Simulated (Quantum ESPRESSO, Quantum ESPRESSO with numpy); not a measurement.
# BaO2: band edges, effective masses and transport, part 2 of 2

Wanted: the gap, valleys, effective masses and constant-relaxation-time transport of BaO2.

Quantum ESPRESSO 7.5; DFT LDA, scalar-relativistic, plane waves, GBRV ultrasoft pseudopotentials.

So far. Step 6 (Bands along a path): On this path the gap is indirect, 1.66 eV, with the valence top at T and the conduction bottom at Γ. The least direct gap is 1.83 eV. Step 7 (Curvature at the band edges): The refined gap is 1.656 eV, within a few meV of the value on the ground-state mesh. Spin–orbit coupling is left out, and with these heavy atoms it can move the edges and change the masses.

### 8. Transport from the interpolated bands

The bands are interpolated by star functions and summed on a fine mesh. With rigid bands and one relaxation time τ, the Seebeck coefficient is free of τ and the conductivities scale with it.

This step: DFT LDA, scalar-relativistic, plane waves, GBRV ultrasoft pseudopotentials (Quantum ESPRESSO with numpy post-processing).

Numbers from this step:

* hole density-of-states mass at 300 K: 1.68 m_e, all valleys
* electron density-of-states mass at 300 K: 0.607 m_e, all valleys; rough where light
* gap used: 1.656 eV

Rigid bands, constant relaxation time; rows that the mesh does not resolve are left out. Transport, by row, the first 40 of 48 rows:

```csv
T (K),"doping (cm^-3, + holes)",mu - E_VBM (eV),S x (uV/K),S y (uV/K),S z (uV/K),sigma/tau x (1/(Ω m s)),sigma/tau y (1/(Ω m s)),sigma/tau z (1/(Ω m s)),kappa_e/tau x (W/(m K s)),kappa_e/tau y (W/(m K s)),kappa_e/tau z (W/(m K s)),S² sigma/tau x (W/(m K² s)),S² sigma/tau y (W/(m K² s)),S² sigma/tau z (W/(m K² s)),"R_H, B along z (cm³/C)",Lorenz number (1e-8 V²/K²),conductivity mass (m_e),minority/majority carriers,mean S with tau ~ 1/DOS (uV/K)
300,-1.00e21,2.078,-32.9,-25.2,-34.7,4.38e19,9.63e18,7.59e19,3.13e14,6.97e13,5.44e14,4.73e10,6.12e9,9.16e10,-0.00622,2.39,0.654,6.90e-37,-23.6
300,-3.00e20,1.898,-59.1,-30,-61.4,1.39e19,4.94e18,2.32e19,1.06e14,3.49e13,1.78e14,4.84e10,4.44e9,8.75e10,-0.0207,2.52,0.603,2.40e-33,-2.4
300,-1.00e20,1.778,-84.6,-71.5,-84.7,4.74e18,2.31e18,7.87e18,3.29e13,1.44e13,5.47e13,3.39e10,1.18e10,5.64e10,-0.0624,2.28,0.567,7.30e-31,-50.3
300,-3.00e19,1.702,-154.3,-147.1,-154.9,1.44e18,7.56e17,2.38e18,8.90e12,4.25e12,1.47e13,3.43e10,1.64e10,5.71e10,-0.208,2.03,0.554,4.70e-29,-116.1
300,-1.00e19,1.659,-237,-231.9,-237.8,4.81e17,2.56e17,7.92e17,2.82e12,1.37e12,4.65e12,2.70e10,1.37e10,4.48e10,-0.624,1.93,0.553,7.50e-28,-194.1
300,-3.00e18,1.622,-336.2,-331.8,-337.1,1.44e17,7.69e16,2.37e17,8.26e11,4.04e11,1.36e12,1.63e10,8.46e9,2.69e10,-2.08,1.89,0.553,1.00e-26,-291.1
300,-1.00e18,1.592,-429.5,-425.4,-430.5,4.81e16,2.56e16,7.90e16,2.73e11,1.34e11,4.50e11,8.87e9,4.64e9,1.46e10,-6.26,1.87,0.554,9.70e-26,-383.8
300,-1.00e17,1.532,-627.3,-623.3,-628.3,4.81e15,2.56e15,7.90e15,2.73e10,1.34e10,4.49e10,1.89e9,9.96e8,3.12e9,-62.6,1.87,0.554,1.00e-23,-581.3
300,1.00e17,0.163,750.7,784,775.2,4.18e15,2.75e15,3.20e14,2.19e10,1.95e10,2.55e9,2.36e9,1.69e9,1.92e8,61.7,2.02,1.17,1.00e-23,690.9
300,1.00e18,0.1034,552.5,585.8,577.1,4.18e16,2.75e16,3.20e15,2.19e11,1.95e11,2.55e10,1.27e10,9.43e9,1.06e9,6.17,2.02,1.17,1.00e-25,492.7
300,3.00e18,0.0747,458.2,491.7,483,1.25e17,8.24e16,9.57e15,6.56e11,5.87e11,7.67e10,2.62e10,1.99e10,2.23e9,2.06,2.03,1.17,1.10e-26,398.5
300,1.00e19,0.0426,355.9,389.6,381.4,4.13e17,2.74e17,3.17e16,2.18e12,1.96e12,2.57e11,5.23e10,4.17e10,4.62e9,0.617,2.04,1.18,9.50e-28,296.4
300,3.00e19,0.0115,265.3,299.6,292.7,1.21e18,8.22e17,9.40e16,6.52e12,5.93e12,7.81e11,8.51e10,7.37e10,8.05e9,0.205,2.07,1.19,9.50e-29,206.2
300,1.00e20,-0.0284,174.4,210.5,208.5,3.74e18,2.72e18,3.02e17,2.13e13,2.01e13,2.70e12,1.14e11,1.21e11,1.31e10,0.0613,2.17,1.25,6.10e-30,116.2
300,3.00e20,-0.0764,108.9,147.3,159.7,9.39e18,8.04e18,8.62e17,5.85e13,6.07e13,8.63e12,1.11e11,1.74e11,2.20e10,0.0202,2.33,1.39,3.20e-31,50.8
300,1.00e21,-0.1479,66.2,102.2,144,2.14e19,2.55e19,3.11e18,1.49e14,1.85e14,2.95e13,9.39e10,2.66e11,6.45e10,0.00593,2.42,1.69,6.00e-33,10.3
600,-1.00e21,2.072,-64.2,-45.5,-65.1,4.37e19,9.56e18,7.59e19,5.98e14,1.32e14,1.03e15,1.80e11,1.98e10,3.22e11,-0.00617,2.27,0.655,8.90e-19,-41.2
600,-3.00e20,1.878,-111.5,-70.6,-114.2,1.37e19,4.55e18,2.32e19,1.99e14,5.93e13,3.39e14,1.71e11,2.27e10,3.02e11,-0.0208,2.4,0.612,1.30e-16,-39
600,-1.00e20,1.756,-162.4,-128.9,-164.3,4.68e18,2.02e18,7.81e18,6.68e13,2.19e13,1.13e14,1.24e11,3.35e10,2.11e11,-0.0626,2.32,0.583,4.10e-15,-95.5
600,-3.00e19,1.663,-246.1,-219.5,-247.7,1.42e18,6.67e17,2.36e18,1.90e13,6.60e12,3.21e13,8.60e10,3.21e10,1.45e11,-0.209,2.17,0.571,8.20e-14,-183.4
600,-1.00e19,1.596,-334.8,-310.3,-336.3,4.74e17,2.28e17,7.86e17,6.20e12,2.18e12,1.05e13,5.32e10,2.19e10,8.89e10,-0.626,2.11,0.568,8.90e-13,-272.5
600,-3.00e18,1.53,-436.4,-412.8,-437.9,1.42e17,6.89e16,2.36e17,1.84e12,6.53e11,3.11e12,2.71e10,1.17e10,4.53e10,-2.09,2.09,0.567,1.10e-11,-374.1
600,-1.00e18,1.472,-530.4,-507,-532,4.75e16,2.30e16,7.87e16,6.13e11,2.18e11,1.03e12,1.34e10,5.91e9,2.23e10,-6.26,2.08,0.567,9.70e-11,-468.2
600,-1.00e17,1.353,-728.6,-705.3,-730.1,4.75e15,2.30e15,7.87e15,6.12e10,2.17e10,1.03e11,2.52e9,1.15e9,4.19e9,-62.6,2.08,0.567,9.80e-9,-666.3
600,1.00e17,0.3994,873.3,926.4,991,2.67e15,2.54e15,3.54e14,2.97e10,3.48e10,8.19e9,2.04e9,2.18e9,3.48e8,62,2.18,1.52,9.80e-9,798.1
600,1.00e18,0.2803,675,728,792.7,2.67e16,2.54e16,3.54e15,2.97e11,3.48e11,8.19e10,1.22e10,1.34e10,2.22e9,6.2,2.18,1.52,9.80e-11,599.7
600,3.00e18,0.2234,580.5,633.5,698.2,8.00e16,7.60e16,1.06e16,8.91e11,1.04e12,2.46e11,2.70e10,3.05e10,5.18e9,2.07,2.18,1.52,1.10e-11,505.2
600,1.00e19,0.1607,477.3,530.2,595.2,2.66e17,2.53e17,3.54e16,2.97e12,3.47e12,8.17e11,6.05e10,7.12e10,1.26e10,0.62,2.18,1.52,9.70e-13,402
600,3.00e19,0.1028,384.2,437,502.7,7.87e17,7.59e17,1.07e17,8.84e12,1.04e13,2.44e12,1.16e11,1.45e11,2.69e10,0.207,2.18,1.53,1.10e-13,308.8
600,1.00e20,0.037,285.8,337.7,405.7,2.52e18,2.51e18,3.58e17,2.89e13,3.40e13,8.04e12,2.06e11,2.87e11,5.90e10,0.0618,2.19,1.57,8.80e-15,210.2
600,3.00e20,-0.029,204.8,253.8,326.4,6.87e18,7.42e18,1.11e18,8.19e13,9.79e13,2.33e13,2.88e11,4.78e11,1.18e11,0.0204,2.2,1.65,8.20e-16,128.7
600,1.00e21,-0.1152,135.4,173.9,250.5,1.81e19,2.36e19,4.11e18,2.33e14,2.91e14,7.33e13,3.32e11,7.14e11,2.58e11,0.00596,2.17,1.84,4.70e-17,63.3
900,-1.00e21,2.062,-91.2,-65,-92.2,4.35e19,9.37e18,7.55e19,8.51e14,1.90e14,1.47e15,3.62e11,3.95e10,6.42e11,-0.00609,2.17,0.658,1.60e-12,-56.7
900,-3.00e20,1.85,-154.8,-109.2,-157.5,1.36e19,4.14e18,2.31e19,2.76e14,7.53e13,4.71e14,3.25e11,4.93e10,5.72e11,-0.0209,2.24,0.622,8.30e-11,-77
900,-1.00e20,1.715,-223.1,-177.3,-225.9,4.61e18,1.72e18,7.75e18,9.58e13,2.72e13,1.63e14,2.29e11,5.40e10,3.96e11,-0.0628,2.26,0.601,1.40e-9,-140.2
900,-3.00e19,1.6,-314.5,-271.4,-317.2,1.39e18,5.61e17,2.34e18,2.87e13,8.26e12,4.90e13,1.38e11,4.13e10,2.35e11,-0.209,2.23,0.591,2.10e-8,-232.8
900,-1.00e19,1.508,-405.3,-363.4,-408,4.65e17,1.92e17,7.79e17,9.55e12,2.76e12,1.63e13,7.65e10,2.53e10,1.30e11,-0.628,2.21,0.589,2.00e-7,-324.1
900,-3.00e18,1.413,-507.7,-466.2,-510.3,1.40e17,5.80e16,2.34e17,2.86e12,8.28e11,4.88e12,3.60e10,1.26e10,6.09e10,-2.09,2.2,0.588,2.30e-6,-426.7
900,-1.00e18,1.327,-601.9,-560.5,-604.6,4.66e16,1.94e16,7.80e16,9.55e11,2.78e11,1.63e12,1.69e10,6.09e9,2.85e10,-6.28,2.21,0.587,2.10e-5,-521
900,-1.00e17,1.148,-798,-753.1,-802.4,4.67e15,1.95e15,7.81e15,1.15e11,5.03e10,1.68e11,2.98e9,1.11e9,5.03e9,-62.4,2.56,0.587,0.0021,-718.9
```

Mean of the diagonal. The Seebeck coefficient by p-type doping:

```csv
p-type doping (cm^-3),300 K (μV/K),600 K (μV/K),900 K (μV/K)
1.0e17,770,930,982
1.0e18,572,732,816
3.0e18,478,637,722
1.0e19,376,534,619
3.0e19,286,441,524
1.0e20,198,343,422
3.0e20,139,262,332
1.0e21,104,187,241
```

The density of states by energy, zero at the valence-band maximum; read off at these points:

```csv
energy (eV),density of states (states/eV/cell)
-1.50,2.27
-1.40,2.17
-1.32,2.52
-1.30,2.22
-1.20,2.59
-1.10,3.56
-1.08,3.68
-1.00,3.37
-0.90,2.76
-0.80,2.28
-0.70,2.35
-0.60,2.71
-0.50,2.90
-0.40,2.44
-0.30,1.76
-0.20,1.25
-0.10,0.311
0.00,0.017
0.10,0
0.20,0
0.30,0
0.40,0
0.50,0
0.60,0
0.70,0
0.80,0
0.90,0
1.00,0
1.10,0
1.20,0
1.30,0
1.40,0
1.50,0
1.60,0
1.70,0.0320
1.80,0.058
1.90,0.0900
2.00,0.219
2.10,0.233
2.20,0.264
2.30,0.300
2.40,0.302
2.50,0.328
2.60,0.38
2.70,0.408
2.80,0.598
2.90,0.710
3.00,0.751
3.10,0.9
```

Settings: bands on 12×12×12 points, 1820 star functions (5 a point), sums on 70×70×70; no shift of the gap.

The thermal density-of-states mass of electrons, 0.61 mₑ, agrees with 0.60 mₑ from the curvature and the valley count.

### 9. Summary of results

```json
{
  "gap": "1.656 eV, indirect",
  "valence-band maximum": "T",
  "conduction-band minimum": "Γ",
  "electron masses (mₑ)": "0.357, 0.583, 1.02",
  "hole masses (mₑ)": "0.462, 1, 6.39",
  "Seebeck coefficient at 300 K, n-type 1e19 cm⁻³ (x, y, z)": "-237, -232, -238 µV/K",
  "Seebeck coefficient at 300 K, p-type 1e19 cm⁻³ (x, y, z)": "356, 390, 381 µV/K"
}
```

What this shows: BaO2 has an indirect gap of 1.66 eV at this level, from T to Γ, with conductivity masses of 0.55 mₑ (from the curvature) for electrons and 0.90 mₑ for holes. The conduction valley is anisotropic: its heaviest mass is 2.9 times its lightest. At 1e20 cm⁻³ and 300 K the power factor over τ is larger for holes, by a factor of 2.4; equal relaxation times are assumed, which favours heavy bands. Between 1e17 and 1e18 cm⁻³ the Seebeck coefficient of holes falls by 198 µV/K, the (k/e) ln 10 = 198 µV/K a decade of a non-degenerate gas. Semilocal functionals usually give gaps that are too small, and light masses that are too light along with them. Spin–orbit coupling is left out, which can shift and split bands of the heavier elements.

Measured cost of this study's runs, whether or not they are used above (Quantum ESPRESSO's pw.x, LDA, BaO2, 3 atoms, cutoff 45 Ry), all on 4 MPI ranks of Arm Neoverse V2, shared host:

| run | k-mesh | dense mesh | runs | wall time |
| --- | --- | --- | --- | --- |
| SCF | 6×6×6 | – | 1 | 6.6 s |
| cell relaxation | 8×8×6 | – | 1 | 2.5 min |
| SCF | 8×8×6 | – | 1 | 8.7 s |
| states at fixed density | 12×12×12 | 12×12×12 | 1 | 19 s |
| bands at fixed density | – | – | 2 | 6 to 16 s each |

Each time is that of one step. Some steps read the files of earlier runs, which need not all be listed here.

[Launcher and loader lines and one remark on files are left out of these logs.]

[Logs are printed without paths, hosts, clocks, repeated set-up lines and the standing remarks that a program may print on its own settings, such as how far it seeks lower states.]

[Hosts, paths, dates, database ids (printed as entryN), source tags and the programs' standing remarks are cut or masked in the printed files.]
